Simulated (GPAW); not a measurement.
# A GW run on KBr (Pm-3m) in GPAW, with inputs changed

What do changed inputs do to GW on KBr (Pm-3m)?

Method: LDA and many-body steps on it, plane waves, in GPAW 26.7.0.

This is a report of a sequence of runs, with most program output left out.

## 1. Set-up

The structure is cubic, space group Pm-3m (No. 221). Conventional cell: a = 4.043 Å, b = 4.043 Å, c = 4.043 Å, α = 90.00°, β = 90.00°, γ = 90.00°. K has 8 Br at 3.50 Å nearest. Nearest to Br lie 8 K at 3.50 Å. Farther neighbours and most contacts between anions are not listed.

Structure file:

```xyz
2
Lattice="4.0435 0.0000 0.0000 0.0000 4.0435 0.0000 0.0000 0.0000 4.0435" Properties=species:S:1:pos:R:3 pbc="T T T"
K     0.0000    0.0000    0.0000
Br    2.0217    2.0217    2.0217
```

The cell and positions are those that the Materials Project relaxed with its own functionals (PBE, PBE+U or r2SCAN), kept fixed. This is not the form that KBr usually takes at ambient conditions.

## 2. Base

This step: GPAW 26.7.0; G0W0 on LDA, plane waves, PAW.

G0W0 replaces the xc potential by the self-energy, built once from these orbitals. Only a window of levels is corrected, while the sums run over the empty bands that the input names.

File run.py:

```python
import json
import numpy as np
from gpaw.mpi import world
from gpaw.response.g0w0 import G0W0

gw = G0W0('full.gpw',
    filename='gw',
    kpts=[0, 7],
    bands=(6, 10),
    ecut=100,
    nbands=150,
    integrate_gamma='WS',
    ppa=True)
gw.calculate()
res = {mode: {k: v for k, v in r.items() if k != 'sigma_eskwn'}
       for mode, r in gw.all_results.items()}

if world.rank == 0:
    with open('result.json', 'w') as f:
        json.dump(res, f, default=lambda x: x.tolist())
```

The run is started by

```console
$ mpirun -n 4 gpaw python run.py
```

Run time: 24 s. Hardware: 4 MPI ranks of Arm Neoverse V2, shared host; peak memory 1.1 GiB; 94 s of CPU time.

Numbers from this step:

| Item | Value |
| --- | --- |
| G0W0 gap on the points computed | 5.918 eV |
| least direct G0W0 gap on the computed points | 6.228 eV |
| Z at the valence top | 0.8148 |
| Z at the conduction bottom | 0.8606 |
| starting gap on the mesh | 3.479 eV |
| k of the valence top | 0.5, 0.5, 0 |
| k of the conduction bottom | 0, 0, 0 |

The gap on the mesh goes from 3.48 eV to 5.92 eV, a correction of +2.44 eV.

## 3. Fewer bands

Changes to run.py since step 2:

```diff
@@ -10,3 +10,3 @@
     ecut=100,
-    nbands=150,
+    nbands=12,
     integrate_gamma='WS',
```

The run is started by

```console
$ mpirun -n 4 gpaw python run.py
```

Elapsed: 6.1 s, on 4 MPI ranks; peak memory 1 GiB.

Numbers from this step:

```yaml
g0w0_gap_on_the_points_computed: 6.771 eV
least_direct_g0w0_gap_on_the_computed_points: 7.088 eV
z_at_the_valence_top: 0.8309
z_at_the_conduction_bottom: 0.8783
starting_gap_on_the_mesh: 3.479 eV
k_of_the_valence_top: 0.5, 0.5, 0
k_of_the_conduction_bottom: 0, 0, 0
```

## 4. Low response cutoff

Changes to run.py since step 3:

```diff
@@ -9,4 +9,4 @@
     bands=(6, 10),
-    ecut=100,
-    nbands=12,
+    ecut=20,
+    nbands=150,
     integrate_gamma='WS',
```

The run is started by

```console
$ mpirun -n 4 gpaw python run.py
```

It took 12 s on 4 MPI ranks; peak memory 0.93 GiB.

This step gave:

| Property | Result |
| --- | --- |
| G0W0 gap on the points computed | 5.478 eV |
| least direct G0W0 gap on the computed points | 5.810 eV |
| Z at the valence top | 0.8337 |
| Z at the conduction bottom | 0.8620 |
| starting gap on the mesh | 3.479 eV |
| k of the valence top | 0.5, 0.5, 0 |
| k of the conduction bottom | 0, 0, 0 |

## 5. Treatment of q = 0

Changes to run.py since step 4:

```diff
@@ -9,5 +9,5 @@
     bands=(6, 10),
-    ecut=20,
+    ecut=100,
     nbands=150,
-    integrate_gamma='WS',
+    integrate_gamma='reciprocal',
     ppa=True)
```

The run is started by

```console
$ mpirun -n 4 gpaw python run.py
```

Run time: 23 s. Hardware: 4 MPI ranks; peak memory 1.1 GiB.

This step gave:

- G0W0 gap on the points computed: 5.983 eV
- least direct G0W0 gap on the computed points: 6.294 eV
- starting gap on the mesh: 3.479 eV
- k of the valence top: 0.5, 0.5, 0
- k of the conduction bottom: 0, 0, 0

Against G0W0 in GPAW (4×4×4 mesh, 150 bands, screening to 100 eV, Godby-Needs plasmon pole), the gap moves by +0.065 eV.

## 6. Unknown kernel

This step: G0W0 with a vertex from the B3LYP kernel on LDA, plane waves, PAW.

Changes to run.py since step 5:

```diff
@@ -11,4 +11,5 @@
     nbands=150,
-    integrate_gamma='reciprocal',
-    ppa=True)
+    integrate_gamma='WS',
+    ppa=True,
+    xc='B3LYP')
 gw.calculate()
```

The run is started by

```console
$ mpirun -n 4 gpaw python run.py
```

The job ended after 12 s (4 MPI ranks; peak memory 0.54 GiB).

The run stopped with an error after 12 s.

The program's words: AttributeError: 'XCFlags' object has no attribute 'xc'

The fault put into this input: unknown kernel.

## 7. Bands and relbands given together

This step: G0W0 on LDA, plane waves, PAW.

Changes to run.py since step 6:

```diff
@@ -10,6 +10,6 @@
     ecut=100,
-    nbands=150,
     integrate_gamma='WS',
     ppa=True,
-    xc='B3LYP')
+    ecut_extrapolation=False,
+    relbands=(-1, 1))
 gw.calculate()
```

The run is started by

```console
$ mpirun -n 4 gpaw python run.py
```

The job ended after 12 s (4 MPI ranks; peak memory 0.54 GiB).

The run stopped with an error after 12 s.

The program's words: ValueError: Use bands or relbands!

The fault put into this input: bands and relbands given together.

## 8. The runs together

Times are wall times on 4 MPI ranks of Arm Neoverse V2, shared host, good to a factor of about two.

```
                run   mesh  bands  screening cutoff (eV)  DFT gap (eV)  gap on the mesh (eV)  direct (eV)   time
               base  4×4×4    150                    100         3.479                 5.918        6.228   24 s
        fewer bands  4×4×4     12                    100         3.479                 6.771        7.088  6.1 s
low response cutoff  4×4×4    150                     20         3.479                 5.478        5.810   12 s
 treatment of q = 0  4×4×4    150                    100         3.479                 5.983        6.294   23 s
```

## 9. Summary of results

* base: 5.918 eV
* fewer bands: 6.771 eV
* low response cutoff: 5.478 eV
* treatment of q = 0: 5.983 eV
* known limits: not at the basis limit; no spin-orbit coupling; coarse k mesh

In words: Fewer bands: +0.853 eV against base (keys changed: nbands). Low response cutoff: −0.440 eV against base (keys changed: ecut_chi). Treatment of q = 0: +0.065 eV against base (keys changed: integrate_gamma). Bands and cutoff are finite, so the gap is not at the basis limit. The miss can reach some tenths of an eV and take either sign; the mesh is an error of its own. These stock PAW sets were not made for GW; the filled d or f shell of Br lies in the frozen core, which bears on start and correction. In the G0W0 runs levels were corrected at 2 k points alone, so a gap called «on the mesh» is the least over those, and an edge elsewhere would be missed. The 4×4×4 mesh is coarse for this cell, which bears on the long-range parts of exchange and screening. The many-body steps are scalar-relativistic: spin-orbit coupling is not in them.

[Paths, hosts, dates, memory and timing lines, banners, echoed tables and standing remarks are left out of the program output.]

[Logs are printed without paths, hosts, clocks, repeated set-up lines and the standing remarks that a program may print on its own settings, such as how far it seeks lower states.]

[Runs of the session that timed out or met a known fault of the program may be left out.]

[Hosts, paths, dates, database ids (printed as entryN), source tags and the programs' standing remarks are cut or masked in the printed files.]
